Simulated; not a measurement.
# CrPbO3: parallel and opposed starts, part 2 of 2

Wanted: the moments of CrPbO3 and the energy of each order that was tried.

Plane-wave spin-polarised DFT; first run at PBE with U = 3.5 eV on Cr d; each input names its own settings.

So far, largest site moment (μB): step 2 (order 1, typed as ferro +) 2.23; step 3 (run 2 (antiferro q=(0,0,1/2) +−)) 2.20.

### 4. Order 3, typed as antiferro q=(1/2,1/2,1/2) +−

Level of this step: PBE with U = 3.5 eV on Cr d; plane-wave spin-polarised DFT, collinear, PAW, self-consistent single point; PAW set soft_1.

A self-consistent run from these starting moments shows which magnetic state they lead to.

To compare like with like, the orbital state of the lowest run so far is carried over.

This order needs a doubled cell of 10 atoms.

This run holds the same structure in another cell (a 4.011 → 8.022 Å, b 4.011 → 5.673 Å, c 8.022 → 5.673 Å, α 90.0 → 60.0°, β 90.0 → 45.0°, γ 90.0 → 45.0°).

File input.yaml:

```yaml
crystal:
  lattice:
    - [8.0224, 0.0, 0.0]
    - [4.0112, 4.0112, 0.0]
    - [4.0112, 0.0, 4.0112]
  atoms:
    - { symbol: Cr, position: [0.0, 0.0, 0.0], spin: 3.0 }
    - { symbol: Cr, position: [0.5, 0.0, 0.0], spin: -3.0 }
    - { symbol: Pb, position: [0.75, 0.5, 0.5] }
    - { symbol: Pb, position: [0.25, 0.5, 0.5] }
    - { symbol: O, position: [0.75, 0.0, 0.5] }
    - { symbol: O, position: [0.25, 0.0, 0.5] }
    - { symbol: O, position: [0.75, 0.5, 0.0] }
    - { symbol: O, position: [0.25, 0.5, 0.0] }
    - { symbol: O, position: [0.25, 0.0, 0.0] }
    - { symbol: O, position: [0.75, 0.0, 0.0] }
magnetization:
  spin_polarized: true
kpoints:
  mp_grid: { grid: [3, 6, 6] }
hamiltonian:
  xc: pbe
  hubbard:
    occupation_matrices:
      a0_more:
        matrix:
          - [0.3601, 0.0, 0.0, 0.0, 0.0]
          - [0.0, 0.9114, 0.0, 0.0, 0.0]
          - [0.0, 0.0, 0.9114, 0.0, 0.0]
          - [0.0, 0.0, 0.0, 0.3601, 0.0]
          - [0.0, 0.0, 0.0, 0.0, 0.9114]
      a0_less:
        matrix:
          - [0.2592, 0.0, 0.0, 0.0, 0.0]
          - [0.0, 0.1075, 0.0, 0.0, 0.0]
          - [0.0, 0.0, 0.1075, 0.0, 0.0]
          - [0.0, 0.0, 0.0, 0.2592, 0.0]
          - [0.0, 0.0, 0.0, 0.0, 0.1075]
    sites:
      - { site: 0, l: d, u_eff: 3.5, starting_ns: [{ spin: up, occupation_matrix: a0_more }, { spin: down, occupation_matrix: a0_less }] }
      - { site: 1, l: d, u_eff: 3.5, starting_ns: [{ spin: up, occupation_matrix: a0_less }, { spin: down, occupation_matrix: a0_more }] }
    projectors: ortho-atomic
  pseudopotentials: { kind: paw, paw: { folder: soft_1 } }
scf:
  occupations: { method: fermi_dirac, width: 0.05 }
  lower_state_search: "off"
checkpoint:
  write: ground.run
  compress: false
  write_wavefunctions: false
  write_every: 100000
```

On the command line:

```
dft run input.yaml --threads 4 --pin off --max-ram 8192MiB --backend cpu --events-out ev --progress --plain --runs-dir out
```

Numbers of over 12 decimals in the logs are rounded to 6 here.

The log of the run:

```text
[...]
Crystal: 10 atoms, lattice volume = 129.078 Å³
Basis set: ecut = 420 eV, 2565 PW (Γ)
Bands: 59, of which v1, the nominal top of the filled ones, is band 46 counted from 1 (45 counted from 0)
Symmetry: 48 space group operations
[...]
k-points: 10 of 108
[...]
Starting moments: Σ|m| = 6 μB on 2 of 10 sites
[...]
Free energy (F): -33971.639079 eV
[...]
Internal energy: -33971.557765 eV  (E = F + TS)
E sigma→0 (E₀):  -33971.598422 eV
Entropy (-TS):   -0.081314 eV (-8.131 meV/atom)
Fermi energy:    9.576153 eV
[...]
--- Specified on-site occupations, and those of the state reported ---
  electrons in the specified blocks: 8.5906 specified, 8.6187 found
[...]
Occupation matrices written to <dir>
[key lines of the parts left out:]
SCF converged after 20 iterations
Magnetization: 0.0000 μB (46.0000 up, 46.0000 down)
```

Wall time 2.1 s (4 threads of Intel Xeon at 2.60GHz (Ice Lake), shared host); peak memory 0.64 GiB.

Site moment by atom:

```tsv
atom	site moment (μB)
Cr1	2.23
Cr2	-2.23
Pb3	0.00
Pb4	0.00
O5	0.00
O6	0.00
O7	0.00
O8	0.00
O9	0.00
O10	0.00
```

The run ends antiferromagnetic, with moments up to 2.23 μB, 22.1 meV an atom above the first run in free energy.

### 5. Run 4 (antiferro q=(0,1/2,1/2) +−)

The density is converged from the given moments; the state reached depends on that start.

To compare like with like, the orbital state of the lowest run so far is carried over.

This order needs a doubled cell of 10 atoms.

This run holds the same structure in another cell (a 8.022 → 4.011 Å, b 5.673 → 8.022 Å, α 60.0 → 45.0°, β 45.0 → 90.0°, γ 45.0 → 90.0°).

input.yaml, the sections that differ from step 4:

```yaml
crystal:
  lattice:
    - [4.0112, 0.0, 0.0]
    - [0.0, 8.0224, 0.0]
    - [0.0, 4.0112, 4.0112]
  atoms:
    - { symbol: Cr, position: [0.0, 0.0, 0.0], spin: 3.0 }
    - { symbol: Cr, position: [0.0, 0.5, 0.0], spin: -3.0 }
    - { symbol: Pb, position: [0.5, 0.0, 0.5] }
    - { symbol: Pb, position: [0.5, 0.5, 0.5] }
    - { symbol: O, position: [0.0, 0.75, 0.5] }
    - { symbol: O, position: [0.0, 0.25, 0.5] }
    - { symbol: O, position: [0.0, 0.25, 0.0] }
    - { symbol: O, position: [0.0, 0.75, 0.0] }
    - { symbol: O, position: [0.5, 0.0, 0.0] }
    - { symbol: O, position: [0.5, 0.5, 0.0] }
kpoints:
  mp_grid: { grid: [6, 3, 6] }
# magnetization, hamiltonian, scf, checkpoint: as in step 4
```

The log of the run:

```text
[...]
Crystal: 10 atoms, lattice volume = 129.078 Å³
Basis set: ecut = 420 eV, 2497 PW (Γ)
Bands: 59, of which v1, the nominal top of the filled ones, is band 46 counted from 1 (45 counted from 0)
Symmetry: 16 space group operations
[...]
k-points: 24 of 108
[...]
Starting moments: Σ|m| = 6 μB on 2 of 10 sites
[...]
Free energy (F): -33971.700956 eV
[...]
Internal energy: -33971.641457 eV  (E = F + TS)
E sigma→0 (E₀):  -33971.671206 eV
Entropy (-TS):   -0.059499 eV (-5.950 meV/atom)
Fermi energy:    9.630107 eV
[...]
--- Specified on-site occupations, and those of the state reported ---
  electrons in the specified blocks: 8.5906 specified, 8.6130 found
[...]
Occupation matrices written to <dir>
[key lines of the parts left out:]
SCF converged after 17 iterations
Magnetization: 0.0000 μB (46.0000 up, 46.0000 down)
```

The job ended after 4.1 s (4 threads; peak memory 0.76 GiB; 15 s of CPU time).

The run ends antiferromagnetic, with moments up to 2.22 μB, 15.9 meV an atom above the first run in free energy.

### 6. Energies of the orders

Lowest of the starts tried; no proof of the ground state. Ranking, by row:

```tsv
typed order	final state	order kept	energy over the lowest (meV an atom)	energy (meV a magnetic atom)	largest moment (μB)	net moment (μB a cell)	atoms
ferro +	ferromagnetic	yes	0	0	2.229	2.001	5
antiferro q=(0,1/2,1/2) +-	antiferromagnetic	yes	15.94	79.7	2.221	0	10
antiferro q=(0,0,1/2) +-	antiferromagnetic	yes	16.4	82.01	2.201	0	10
antiferro q=(1/2,1/2,1/2) +-	antiferromagnetic	yes	22.13	110.6	2.227	0	10
```

### 7. Check by the couplings

Couplings from a run on the lowest state (constrained moments), for some of the shells:

```tsv
pair	distance (Å)	mean J (meV)	range within the shell (meV)
Cr–Cr	4.01	3.94	0
Cr–Cr	5.67	2.19	0
Cr–Cr	6.95	1.44	0
Cr–Cr	8.02	-0.169	0
Cr–Cr	8.97	0.0582	0
```

With E = −Σ J e·e over ordered pairs, summed pair by pair out to 9.83 Å, the orders cost (meV a magnetic atom):

```tsv
typed order	self-consistent	from the couplings
ferro +	0.0	0.0
antiferro q=(0,1/2,1/2) +-	79.7	68.5
antiferro q=(0,0,1/2) +-	82.0	74.8
antiferro q=(1/2,1/2,1/2) +-	110.6	73.1
```

### 8. Summary of results

| Quantity | Value |
| --- | --- |
| lowest state found | ferromagnetic (typed ferro +) |
| largest site moment in that state | 2.23 μB |
| net moment a cell in that state | 2 μB |
| next state | antiferromagnetic, 79.7 meV a magnetic atom higher |

What this shows: Of the runs that finished, the ferromagnetic state from the start «ferro +» lies lowest, with moments up to 2.23 μB, 80 meV a magnetic atom below the next, an antiferromagnetic state. The moments on Cr change by no more than 2 % between the orders, so they keep their size. The couplings rank the orders otherwise than the self-consistent runs; why was not tested.

Caveats: Only free energies at a smearing of 0.05 eV are compared; with states at the Fermi level the differences shift at zero width. Only the starts of this study were tried; further patterns, canted and longer-period orders are not in the ranking. Computed site moments are spin alone, inside a sphere; measured ones hold the orbital part as well. The cell is a database entry; whether it is the phase that this substance takes at low temperature was not checked, so the results belong to this structure alone. This state has no gap, for one spin at least. Whether the real crystal is a metal was not checked: correlation or a distortion that this level or cell lacks can open a gap in such compounds, and a U can create order in a metal.

Comparison with the measured values:

| quantity | measured | PBE with U = 3.5 eV on Cr d |
| --- | --- | --- |
| moment (Cr) (μB) | 2.2 | 2.23 (+1.3 %) |

Measured values from arxiv:2410.11649 (2024).

How well it matches: The moment is off by +1.3 %. No cell relaxation is part of this session.

[Logs and program files are shortened in this print: banners, set-up blocks, solver, clock and traceback lines can be left out without a mark of their own.]

[Logs are printed without paths, hosts, clocks, repeated set-up lines and the standing remarks that a program may print on its own settings, such as how far it seeks lower states.]

[Hosts, paths, dates, database ids (printed as entryN), source tags and the programs' standing remarks are cut or masked in the printed files.]

[Where a cell is said to come from a database of computed structures, the database is the Materials Project.]
